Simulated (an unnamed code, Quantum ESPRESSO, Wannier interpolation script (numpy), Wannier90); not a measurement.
# Berry curvature and Hall response of FeCo, part 2 of 2

Aim: the intrinsic anomalous Hall and Nernst conductivities of FeCo, and how far they are converged.

Quantum ESPRESSO and Wannier90; PBEsol, plane waves, spinors with spin–orbit coupling; Wannier interpolation.

So far. Step 2 (SCF on spinors): The run ends ferromagnetic, in the typed pattern.

**9. Interpolation on dense meshes**

The Berry curvature peaks sharply where spin–orbit coupling splits states near the Fermi energy, so the sum is repeated on finer meshes, and a temperature smooths the occupation step.

A script takes Wannier90's subspace and gauge as they are, with no iterations of its own, and reads the exact spin matrices. Pairs of states closer than 0.02 eV are damped in the spin and orbital sums (the key broadening serves the optics alone). Meshes are rounded to multiples of the Wannier mesh, and the results are averaged over the point group, which imposes its zeros and equalities. Vectors are given as (σ_yz, σ_zx, σ_xy). The axis is that of the majority spin, which the programs print as a positive magnetization (up less down electrons); the magnetic moment of electrons points against their spin, so papers that count along it give the other sign.

Contents of berry.in:

```
seed = w
model = wannier90
reduce_mesh = true
fermi_energy = 18.58383
temperature = 300
threads = 2
electrons = 17
moments = 0.000 -0.000 2.621  -0.000 0.000 1.795
meshes = 18 18 12  36 36 24  54 54 36
outer_window = 9.31 69.14
frozen_window = 9.31 21.58
broadening = 0.05
plane = -0.0 -0.5 -0.5  0 1 0  0 0 1
plane_points = 61
node_window = 0.2
node_mesh = 14
```

Run with:

```
$ python berry.py berry.in
```

Run time: 69 s. Hardware: 2 threads of Arm Neoverse V1, shared host; peak memory 0.55 GiB.

Counting electrons on the dense mesh moves the Fermi energy by -32 meV from the typed one; the mesh and smearing of the self-consistent run and the miss of the model all enter. All sums of the script use the moved value.

The model follows the run's bands within 1.5 eV of the Fermi energy to 13 meV r.m.s. and 105 meV at worst, inside the 50 and 400 meV that were set as limits.

On the meshes from coarse to fine the Hall conductivity along the spin axis at 300 K reads -577, -850 and -835 S/cm. The last step changes it by about 2 %.

On the meshes from coarse to fine the spin Hall component z:xy at 300 K reads -35, -201 and -144 (hbar/e) S/cm. The last step changes it by about 40 %, so the sum is not converged.

T = 300 K, mesh [54, 54, 36]. Table of anomalous Hall conductivity, xy by shift of the Fermi energy, zero at the neutral filling:

shift of the Fermi energy (eV), anomalous Hall conductivity, xy (S/cm) and a bar from the least value:
```
    -1.50       -408 ###############
    -1.40       -327 #################
    -1.35       -477 ##############
    -1.25       -633 ###########
    -1.20       -708 ##########
    -1.10       -955 #####
    -1.00       -619 ###########
    -0.95       -532 #############
    -0.85       -572 ############
    -0.75       -894 ######
    -0.70      -1023 ####
    -0.60       -833 #######
    -0.55      -1233 
    -0.45       -866 #######
    -0.35       -683 ##########
    -0.30       -591 ############
    -0.20       -478 ##############
    -0.10       -577 ############
    -0.05       -738 #########
     0.00       -835 #######
     0.05       -896 ######
     0.10      -1078 ###
     0.20       -862 #######
     0.30       -484 ##############
     0.35       -300 #################
     0.45        -76 #####################
     0.55       -247 ##################
     0.60       -308 #################
     0.70       -403 ###############
     0.75       -412 ###############
     0.85       -202 ###################
     0.95       -117 #####################
     1.00        -52 ######################
     1.10        -62 ######################
     1.20        113 #########################
     1.25         51 ########################
     1.35       -107 #####################
     1.40       -138 ####################
     1.50        383 ##############################
```

T = 300 K, mesh [54, 54, 36]. Anomalous Nernst conductivity, xy against shift of the Fermi energy, zero at the neutral filling:

```
shift of the Fermi energy (eV)  anomalous Nernst conductivity, xy (A/(m K))
                         -1.50                                        -4.87
                         -1.40                                         2.36
                         -1.30                                         1.28
                         -1.20                                         1.72
                         -1.10                                         0.22
                         -1.00                                        -2.58
                         -0.90                                        0.093
                         -0.80                                         2.34
                         -0.65                                        -1.84
                         -0.55                                         4.75
                         -0.45                                        -3.92
                         -0.35                                       -0.845
                         -0.25                                       -0.693
                         -0.15                                        0.622
                         -0.05                                         1.99
                          0.00                                        0.995
                          0.05                                         1.68
                          0.15                                        -1.76
                          0.25                                        -2.58
                          0.35                                        -2.79
                          0.45                                       -0.174
                          0.55                                         1.39
                          0.65                                        0.639
                          0.80                                        -1.66
                          0.90                                       -0.505
                          1.00                                       -0.263
                          1.10                                       -0.829
                          1.20                                       -0.205
                          1.30                                         1.06
                          1.40                                       -0.428
                          1.50                                        -5.10
```

Bands and moments of 0 K. Anomalous Nernst conductivity, xy against T:

```
T (K)  anomalous Nernst conductivity, xy (A/(m K))
   50                                        0.272
  100                                       -0.299
  150                                       -0.263
  200                                        0.085
  300                                        0.995
  400                                         1.77
  500                                         2.25
```

T = 300 K, mesh [54, 54, 36]. Spin Hall conductivity, z:xy against shift of the Fermi energy, zero at the neutral filling:

shift of the Fermi energy (eV), spin Hall conductivity, z:xy ((hbar/e) S/cm) and a bar from the least value:
```
    -1.50        513 ##############################
    -1.40        210 #################
    -1.30        -22 ######
    -1.20       -115 ##
    -1.10         65 ##########
    -1.00        188 ################
    -0.90        344 ######################
    -0.80        262 ###################
    -0.65        198 ################
    -0.55        234 ##################
    -0.45         32 #########
    -0.35         32 #########
    -0.25          8 ########
    -0.15        -47 #####
    -0.05       -120 ##
     0.00       -144 #
     0.05       -142 #
     0.15       -163 
     0.25         -1 #######
     0.35         63 ##########
     0.45        -12 #######
     0.55         -3 #######
     0.65        -14 #######
     0.80         -1 #######
     0.90         52 ##########
     1.00         67 ##########
     1.10         91 ###########
     1.20        217 #################
     1.30        150 ##############
     1.40         83 ###########
     1.50        274 ###################
```

The orbital current is built from atom-centred L of all projected shells; its size, and at times its sign, hang on that choice and on the model.

T = 300 K, mesh [54, 54, 36]. Orbital Hall conductivity, z:xy against shift of the Fermi energy, zero at the neutral filling:

shift of the Fermi energy (eV), orbital Hall conductivity, z:xy ((hbar/e) S/cm) and a bar from the least value:
```
    -1.50       3113 ##############################
    -1.40       3026 #############################
    -1.30       2555 ########################
    -1.20       2243 ####################
    -1.10       2046 ##################
    -1.00       1867 ################
    -0.90       1645 ##############
    -0.80       1702 ###############
    -0.65       1526 #############
    -0.55       1497 ############
    -0.45       1327 ##########
    -0.35       1177 #########
    -0.25       1245 ##########
    -0.15       1360 ###########
    -0.05       1426 ###########
     0.00       1458 ############
     0.05       1518 #############
     0.15       1620 ##############
     0.25       1668 ##############
     0.35       1528 #############
     0.45       1374 ###########
     0.55        963 ######
     0.65        727 ####
     0.80        410 
     0.90        378 
     1.00        928 ######
     1.10       1562 #############
     1.20       1957 #################
     1.30       2259 #####################
     1.40       2130 ###################
     1.50       1717 ###############
```

Sign(Ω) log10(1 + |Ω|/Å²), Ω along z of the filled states over k along [0.0, 1.0, 0.0] and k along [0.0, 0.0, 1.0].

Values, 12 rows by 16 columns, each cell a mean:
```
 0.34  0.11  0.06  0.07  0.07  0.02 -0.27 -0.23 -0.23 -0.27  0.02  0.07  0.07  0.06  0.11  0.34
 0.44  0.14  0.07  0.10  0.24 -0.05 -0.22 -0.12 -0.12 -0.22 -0.05  0.24  0.10  0.07  0.14  0.44
 0.33  0.14  0.08  0.08  0.06  0.04 -0.02  0.00  0.00 -0.02  0.04  0.06  0.08  0.08  0.14  0.33
 0.24  0.17  0.08  0.09  0.02  0.06  0.08  0.06  0.06  0.08  0.06  0.02  0.09  0.08  0.17  0.24
 0.19  0.20  0.08  0.08  0.02  0.06  0.10  0.14  0.14  0.10  0.06  0.02  0.08  0.08  0.20  0.19
 0.17  0.33  0.08  0.08  0.06  0.05  0.07 -0.09 -0.09  0.07  0.05  0.06  0.08  0.08  0.33  0.17
 0.17  0.33  0.08  0.08  0.06  0.05  0.07 -0.09 -0.09  0.07  0.05  0.06  0.08  0.08  0.33  0.17
 0.19  0.20  0.08  0.08  0.02  0.06  0.10  0.14  0.14  0.10  0.06  0.02  0.08  0.08  0.20  0.19
 0.24  0.17  0.08  0.09  0.02  0.06  0.08  0.06  0.06  0.08  0.06  0.02  0.09  0.08  0.17  0.24
 0.33  0.14  0.08  0.08  0.06  0.04 -0.02  0.00  0.00 -0.02  0.04  0.06  0.08  0.08  0.14  0.33
 0.44  0.14  0.07  0.10  0.24 -0.05 -0.22 -0.12 -0.12 -0.22 -0.05  0.24  0.10  0.07  0.14  0.44
 0.34  0.11  0.06  0.07  0.07  0.02 -0.27 -0.23 -0.23 -0.27  0.02  0.07  0.07  0.06  0.11  0.34
```
Columns: k along [0.0, 1.0, 0.0] from -0.5 to 0.5; rows upwards: k along [0.0, 0.0, 1.0] from -0.5 to 0.5.

Touching points found near the Fermi energy:

```
     k1       k2       k3  lower band of the model  E - EF (eV)  Chern number (0: line or unresolved)
 0.3112   0.3114        0                       16       -0.023                                     0
 0.2201   0.0851        0                       18       -0.132                                     0
 0.0851   0.2201        0                       18       -0.132                                     0
-0.3507   0.1638     -0.5                       19       -0.031                                     0
 0.1638  -0.3507     -0.5                       19       -0.031                                     0
-0.0056   0.0159        0                       18        0.001                                     0
-0.0159   0.0115        0                       18       -0.017                                     0
-0.1909   0.3603      0.5                       17       -0.064                                     0
 0.3603  -0.1909      0.5                       17       -0.064                                     0
 0.2587   0.2587   0.2488                       17        0.031                                     0
 0.2587   0.2587  -0.2488                       17        0.031                                     0
-0.3081   0.2682     -0.5                       18       -0.151                                     0
 0.2682  -0.3081     -0.5                       18       -0.151                                     0
-0.0514   0.0937     -0.5                       19       -0.157                                     0
 0.0937  -0.0514     -0.5                       19       -0.157                                     0
-0.3519   0.1924     -0.5                       19       -0.052                                     0
 0.1924  -0.3519     -0.5                       19       -0.052                                     0
 0.2867  -0.4229        0                       16       -0.138                                     0
-0.4229   0.2867        0                       16       -0.138                                     0
-0.0104  -0.2717        0                       18        0.122                                     0
-0.2717  -0.0104        0                       18        0.122                                     0
 0.0276   0.4985   0.4767                       16            0                                     0
 0.4985   0.0276   0.4767                       16            0                                     0
 -0.239    0.239    0.193                       18        0.173                                     1
  0.239   -0.239    0.193                       18        0.173                                     1
 -0.239    0.239   -0.193                       18        0.173                                    -1
  0.239   -0.239   -0.193                       18        0.173                                    -1
 0.4962  -0.4854        0                       15        -0.07                                     0
```

**10. Spin Hall conductivity by postw90**

postw90 gives one component by its own formula, as a check of size and sign.

Contents of w.win:

```
(the same file with)
berry = true
berry_task = shc
shc_method = qiao
berry_kmesh = 18 18 12
shc_alpha = 2
shc_beta = 3
shc_gamma = 1
kubo_adpt_smr = false
kubo_smr_fixed_en_width = 0.1
fermi_energy_min = 17.5838
fermi_energy_max = 19.5838
fermi_energy_step = 0.1
```

Run with:

```
$ OMP_NUM_THREADS=1 mpirun -n 2 postw90.x w > shc.out
```

The component asked for, x:yz, has its spin off the axis of the moments.

T = 0 K, mesh [18, 18, 12]. Spin Hall conductivity, x:yz against shift of the Fermi energy, zero at the Fermi energy typed for the model:

```csv
shift of the Fermi energy (eV),"spin Hall conductivity, x:yz ((hbar/e) S/cm)"
-1.000,-46.1
-0.900,71.7
-0.800,198
-0.700,114
-0.600,273
-0.500,229
-0.400,412
-0.300,352
-0.200,129
-0.100,250
0.000,251
0.100,951
0.200,445
0.300,683
0.400,1354
0.500,505
0.600,486
0.700,191
0.800,149
0.900,199
1.000,87.7
```

The scan is centred on the Fermi energy typed for the model. At zero temperature and on this coarse mesh it is a rough check: at zero shift it gives 251, and the dense sum at 300 K gave 834 for this component, at a Fermi energy moved by -32 meV. The two also damp close pairs of states differently (0.1 and 0.02 eV), which matters where spin–orbit splittings are that small.

**11. By hand**

The volume an atom is 11.36 Å³, and its cube root, d = 2.25 Å, serves as a length scale. One conductance quantum over that length gives (e²/h)/d = 3.874×10⁻⁵ S / 2.25×10⁻⁸ cm = 1722 S/cm. The computed -835 S/cm is -0.48 of that. For a sample with a resistivity of 50 μΩ cm (σ = 2×10⁴ S/cm, a value assumed for the example) the Hall angle would be -835/20000 = -4.2 %.

**12. Outcome**

- state: ferromagnetic
- anomalous Hall conductivity at 300 K (yz, zx, xy): 0, 0, -835 S/cm
- anomalous Nernst conductivity at 300 K (yz, zx, xy): 0, 0, 0.99 A/(m K)
- spin Hall conductivity z:xy (spin:current,field) at 300 K: -144 (hbar/e) S/cm
- Wannier functions: 36, miss along the path 13 meV r.m.s. near the Fermi energy

What this shows: At 300 K the intrinsic Hall conductivity along the spin axis is -835 S/cm. The spin Hall conductivity z:xy is -144 (hbar/e) S/cm (in doubt, see below). Within ±1.0 eV this spin Hall component is largest in size, about 354, with the Fermi energy shifted by -0.85 eV, and it changes sign in that range; away from zero shift the mesh wasn't checked. In doubt: the spin Hall value (not converged in the mesh; on the coarsest mesh the averaging over the point group removed a part that isn't small against it). A shift of the Fermi energy by ±0.1 eV moves the largest component between -1078 and -577 S/cm, so doping, disorder or another functional can change it much. The Nernst value follows the slope of the Hall curve: the Mott formula on that slope gives 1.2 A/(m K) against 0.99 from the full integral. The curvature on the map reaches about 155 Å². The search found 4 touching points with a Chern number within 0.2 eV of the Fermi energy; their charges sum to +0. In the results only the spin Hall component with the spin along the moments is given; where spin–orbit splittings are small, it also hangs on the damping of close pairs (0.02 eV here). Only the intrinsic part is computed; wherever there are carriers, scattering adds side-jump and skew parts of either sign. The typed magnetic state was kept; it was not shown to be the lowest, and a real sample may order otherwise. The cell comes from a database of computed structures and need not be a phase that has been made.

[Logs and program files are shortened in this print: banners, set-up blocks, solver, clock and traceback lines can be left out without a mark of their own.]

[Logs are printed without paths, hosts, clocks, repeated set-up lines and the standing remarks that a program may print on its own settings, such as how far it seeks lower states.]

[Hosts, paths, dates, database ids (printed as entryN), source tags and the programs' standing remarks are cut or masked in the printed files.]

[Where a cell is said to come from a database of computed structures, the database is the Materials Project.]

[Lattice constants of own cells that a recipe calls measured were typed without a cited source.]

[This study's Quantum ESPRESSO runs used version 7.5.]
